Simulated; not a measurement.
# Ta_Al in Al2HgS4 (I-4), charge +1, part 2 of 2

One charge state (+1) of a substitutional impurity in Al2HgS4 (I-4), run in a cell of 56 host atoms with 1 Al taken out and 1 Ta put in.

Plane-wave PAW DFT, PBEsol; relaxation and single points of a defect supercell at fixed charge in a uniform background.

So far: The starting structure; Relaxing the atoms, PBEsol.

## (3) Levels and charges at this geometry

Level of this step: plane-wave PAW DFT, PBEsol; single point of a charged defect supercell on the structure relaxed with PBEsol.

This run also reports how far each state near the gap is spread, and the spin density at the nuclei.

qp1_M1.point/input.yaml

```yaml
crystal:
  checkpoint: "../qp1_M1.relax.run"
  host: checkpoint
total_charge: 1
basis:
  ecutwfc: 420
  xc_grid: 2
hamiltonian:
  xc: pbesol
kpoints:
  mp_grid: { grid: [1, 1, 1], shift: [0.25, 0.25, 0.25] }
magnetization:
  spin_polarized: true
  initial_magnetization: 1
  spin_locking: { lock_magnetization: hard }
scf:
  occupations: { method: fixed }
  max_iter: 100
output:
  forces: true
  eigenvalues: true
  charged_corrections:
    epsilon: [6.12, 6.12, 5.71]
    static_epsilon: [10.48, 10.48, 9.47]
    defect_position: [0.625, 0.375, 0.75]
  eigenstates: { localisation: true }
  populations: true
  efg: {}
checkpoint:
  read: "../qp1_M1.relax.run"
  write: "../qp1_M1.point.run"
  compress: false
  write_wavefunctions: false
  write_every: 100000
```

On the command line:

```
> dft run input.yaml --threads 4 --pin off --max-ram 6594MiB --backend cpu --events-out ev --progress --plain --runs-dir out
```

Numbers of over 12 decimals in the logs are rounded to 6 here.

Log:

```text
[...]
crystal.checkpoint: the structure is that of <dir>, a `relax` run, at its step 5: its result, under pbesol at a charge of 1 e; 56 atoms read, 0 with a starting moment; crystal.structure_sha256 for this input is
Ta, Hg: output.efg is read without spin–orbit coupling, which moves field gradients at and beside such atoms by some per cent and up to a factor of two; PAW files take it under magnetization.noncollinear and magnetization.spin_orbit
[...]
Crystal: 56 atoms, lattice volume = 1238.615 Å³
Basis set: ecut = 420 eV, 24211 PW (Γ), exchange–correlation on 180×180×180 points (8 copies of the dense FFT grid, shifted against one another)
Bands: 261, of which v1, the nominal top of the filled ones, is band 205 counted from 1 (204 counted from 0)
Symmetry: 1 space group operations
[...]
k-points: 1
[...]
Stability of the state it starts from, as read at its close in the collinear treatment: not read negative (Ritz values of 1 − χ₀K, real part plus size of imaginary part, from 1.1 to 1.4, by its mixing steps under no symmetry); [...]
Starting moments: Σ|m| = 1 μB on 56 of 56 sites; this step starts from the density that it was given
[...]
SCF iter   1: F=—  HF=-155386.930228 eV  |F-HF|=—  |Δ(HF+E_count)|=         —  Δρ=5.36e-7 (↑5.36e-7 ↓5.33e-7)  dr2=2.06e-8  dr2_m=9.57e-12  M=1.000 μB ∫|m|=1.143 μB  β_m=0.30  ethr=1.59e-11  ⟨swp⟩=4.0  Hψ=1274  notcnv=0
[...]
SCF iter   2: F=-155386.930228 eV  HF=-155386.930228 eV  |F-HF|=5.18e-9  |Δ(HF+E_count)|=   2.76e-9  Δρ=4.12e-7 (↑4.12e-7 ↓4.10e-7)  dr2=1.27e-8  dr2_m=5.77e-12  M=1.000 μB ∫|m|=1.143 μB  ethr=5.04e-12  ⟨swp⟩=2.0  Hψ=838  notcnv=0
SCF 1 converged in 2 iterations: F = -155386.930228 eV  dr2 = 1.27e-8
[...]
SCF converged after 2 iterations
[...]
Magnetization: 1.0000 μB (205.0000 up, 204.0000 down)
Absolute magnetization: 1.1449 μB (∫|ρ↑−ρ↓|, with the PAW one-centre terms)
[...]
Per-site moments (μB) at R_I (Å): [(-8.493230433337977e-5, 0.933913), (0.000246886, 0.933089), (0.000597141, 1.042651), [... 53 left out ...]
Free energy (F): -155386.930228 eV
[...]
Internal energy: -155386.930228 eV  (E = F + TS)
E sigma→0 (E₀):  -155386.930228 eV
Fermi energy:    6.997969 (↑ 6.997969, ↓ 5.051319) eV
[...]
--- Forces (eV/Å), atoms counted from 1 ---
  atom   1  Al    -0.00056809     0.00115755    -0.00036790
  atom   2  Al     0.00104193     0.00305068     0.00204448
  [... 6 atoms left out ...]
  atom   9  Al    -0.00605269     0.00386190    -0.00216925
  [... 4 atoms left out ...]
  atom  14  S      0.00829829    -0.00129038     0.00271323
  [... 15 atoms left out ...]
  atom  30  Al     0.00539965    -0.00345113    -0.00062145
  [... 5 atoms left out ...]
  atom  36  Ta     0.00051132     0.00169597     0.00003251
  atom  37  Al     0.00322158     0.00343976    -0.00133433
  [... 1 atom left out ...]
  atom  39  S     -0.00219223    -0.00862422    -0.00346454
  [... 1 atom left out ...]
  atom  41  S     -0.00677821     0.00130585     0.00592562
  [... 2 atoms left out ...]
  atom  44  Al    -0.00321628    -0.00344842    -0.00104471
  atom  45  Hg     0.01799053    -0.00398668     0.00608323
  [... 8 atoms left out ...]
  atom  54  S      0.00188281     0.00563348    -0.00183754
  [... 2 atoms left out ...]
  max |Σ_I F_I| component: 1.44e-5 eV/Å
--- PAW observables at the nuclei: V_zz in 10²¹ V/m², potentials from the cell's mean, atoms counted from 1 ---
  [... 16 lines on atoms farther from the defect left out ...]
  atom   9  Al V_zz =    +1.046763   η = 0.7559   by run symmetry: allowed
            electrostatic potential = -1227.263531 V   contact ρ = 10041.654336 e/Å³   contact ρ_s (e/Å³): all electrons +0.255362, valence +0.258248
  [... 8 lines on atoms farther from the defect left out ...]
  atom  14  S  V_zz =    -4.533897   η = 0.8634   by run symmetry: allowed
[...]
atom  30  Al V_zz =    +1.048615   η = 0.7425   by run symmetry: allowed
[...]
atom  36  Ta V_zz =   +16.113175   η = 0.0035   by run symmetry: allowed
[...]
atom  37  Al V_zz =    +1.054937   η = 0.7398   by run symmetry: allowed
[...]
atom  39  S  V_zz =    -4.537440   η = 0.8639   by run symmetry: allowed
[...]
atom  41  S  V_zz =    -4.536226   η = 0.8634   by run symmetry: allowed
[...]
atom  44  Al V_zz =    +1.051798   η = 0.7411   by run symmetry: allowed
[...]
atom  45  Hg V_zz =   +16.892271   η = 0.3701   by run symmetry: allowed
[...]
atom  54  S  V_zz =    -4.540898   η = 0.8635   by run symmetry: allowed
[...]
F Makov-Payne    = n/a  (the rows are of the electrons' constant alone; dft place-levels tells what screens the charge)
[...]
--- Band table (eV) ---
[...]
--- Löwdin populations: 56 sites ---
  site symbol       q [e]    m [muB]
     0     Al      2.4600     0.0000
     1     Al      2.4365     0.0012
  [... 6 atoms left out ...]
     8     Al      2.4486     0.0157
  [... 4 atoms left out ...]
    13      S      6.3449    -0.0089
  [... 15 atoms left out ...]
    29     Al      2.4485     0.0156
  [... 5 atoms left out ...]
    35     Ta     12.2630     0.7194
    36     Al      2.4485     0.0157
  [... 1 atom left out ...]
    38      S      6.3449    -0.0089
  [... 1 atom left out ...]
    40      S      6.3451    -0.0089
  [... 2 atoms left out ...]
    43     Al      2.4486     0.0157
    44     Hg     18.8538     0.0168
  [... 8 atoms left out ...]
    53      S      6.3448    -0.0089
  [... 2 atoms left out ...]
  spilling = 0.009435 (of n_electrons = 409.000000)
```

Elapsed: 39 s, on 4 threads of Arm Neoverse V1, shared host; peak memory 3.4 GiB; 2.5 min of CPU time.

From eigenstates.tsv, first k-point; energies on the run's zero. The participation number counts the atoms that a state is spread over, of 56; bands count from 0.

```csv
spin,band,energy (eV),occupation,participation,largest share on,share
down,198,4.966,1.00,38.8,S40,0.04
down,199,4.982,1.00,35.5,S33,0.05
down,200,5.036,1.00,32.0,S21,0.06
down,201,5.037,1.00,33.1,S56,0.06
down,202,5.048,1.00,30.5,S18,0.06
down,203,5.051,1.00,37.6,S25,0.04
down,204,7.545,0.00,5.4,Ta36,0.41
down,205,7.721,0.00,5.4,Ta36,0.41
down,206,8.151,0.00,17.8,Ta36,0.18
down,207,8.265,0.00,23.0,Ta36,0.15
down,208,8.266,0.00,21.2,Ta36,0.17
up,199,4.967,1.00,35.1,S33,0.05
up,200,5.030,1.00,32.0,S21,0.06
up,201,5.035,1.00,32.9,S56,0.06
up,202,5.045,1.00,30.0,S18,0.06
up,203,5.048,1.00,37.5,S25,0.04
up,204,6.998,1.00,4.2,Ta36,0.47
up,205,7.552,0.00,4.8,Ta36,0.44
up,206,8.056,0.00,11.9,Ta36,0.25
up,207,8.172,0.00,10.4,Ta36,0.28
up,208,8.202,0.00,16.6,Ta36,0.21
up,209,8.387,0.00,37.5,Ta36,0.06
```

Under PBEsol at one point at (¼, ¼, ¼), the highest filled state is spin up, spread over 4 of 56 atoms, and the lowest empty one, 0.55 eV above it, is spin down, spread over 5 of 56 atoms.

Löwdin populations of the atoms near the centre, and their excess over far atoms of the same element, which can also hold differences between inequivalent host sites (the log counts sites from 0):

```csv
atom,distance from the centre (Å),electrons,excess
Ta36,0.00,12.263,-
S14,2.31,6.345,-0.082
S41,2.31,6.345,-0.082
S39,2.31,6.345,-0.082
S54,2.31,6.345,-0.082
Al9,3.83,2.449,-0.006
Al30,3.84,2.449,-0.006
Al44,3.84,2.449,-0.006
```

The largest moments in the atoms' spheres: Ta36 0.36, Al44 0.01, Al9 0.01, Al37 0.01, Al30 0.01, Hg52 0.01 μB.

Isotropic hyperfine couplings from the contact spin densities (Fermi contact term with core polarisation, no dipolar part), the largest:

```csv
atom,isotope,distance from the centre (Å),contact spin density (e/Å³),A (MHz)
Hg17,199Hg,3.91,5.50,660.4
Hg52,199Hg,3.91,5.50,660.2
Hg45,199Hg,3.90,5.50,659.8
Hg38,199Hg,3.90,5.49,658.9
Ta36,181Ta,0.00,-1.28,-102.9
Hg31,199Hg,6.67,0.377,45.3
Hg10,199Hg,6.67,0.374,44.9
Hg3,199Hg,6.67,0.373,44.8
Hg24,199Hg,6.67,0.373,44.7
Al9,27Al,3.83,0.255,44.1
```

From the caveats of place-levels on the PBEsol run of this state at one point at (¼, ¼, ¼), each cut to its opening words:

- charge +1 (1 μB): how wide its charge is, is not read beside other atoms or cores, and a band state would take no correction
- charge +1 (1 μB): its displacements don't fall off away from the defect: farther atoms stand 0.017 Å off the host's places

## (4) What came out

| Quantity | Value |
| --- | --- |
| charge | +1 |
| total moment | 1.00 μB, locked in the input |
| energy gained in the first finished relaxation of this state as set up | 1.36 eV, from the randomly displaced start |
| largest displacement from the ideal sites | 0.17 Å |
| neighbours of Ta36 | S 2.31, S 2.31, S 2.31, S 2.31, Al 3.84, Al 3.84, Al 3.84, Al 3.84 Å |
| correction by place-levels, image charge and alignment (PBEsol) | 0.35 eV |
| move of Ta36 off its site | 0.00 Å |
| highest filled state at the first k-point | spin up, spread over 4 of 56 atoms |
| lowest empty state at the first k-point | 0.55 eV above it, spin down, spread over 5 of 56 atoms |
| largest contact hyperfine coupling | 660 MHz (199Hg, Hg17) |

At charge +1 the cell relaxes by 1.36 eV from its start (a figure that depends in part on that start) in its first finished relaxation; after the last one (PBEsol) atoms stand up to 0.17 Å from the ideal sites; at the first k-point the highest filled state is spread over 4 of 56 atoms and the lowest empty one lies 0.55 eV above it. place-levels (PBEsol) holds charge +1 at 1 μB, and puts (+2/+1) at 1.34 eV and (+1/0) at 2.16 eV (with band filling) (no change of the lowest state) above the valence top, with a gap of 2.14 eV. The energy fell by 1.356 eV from the randomly displaced start; against the sites as typed, Hg38 ends farthest off, by 0.17 Å, once the mean shift is taken out. Limits: one k-point off the zone centre stands for the whole zone; PBEsol makes the gap too small and tends to spread out bound carriers; spin–orbit coupling, which can matter with heavy atoms, is left out.

[Logs are printed without paths, hosts, clocks, repeated set-up lines and the standing remarks that a program may print on its own settings, such as how far it seeks lower states.]

[Hosts, paths, dates, database ids (printed as entryN), source tags and the programs' standing remarks are cut or masked in the printed files.]

[A defect's name tells the site on which it was built; relaxed atoms can leave that site.]

[For some hosts the program warned that the k-mesh of the response run may be too coarse for force constants and the static dielectric constant; such warnings are not shown here.]
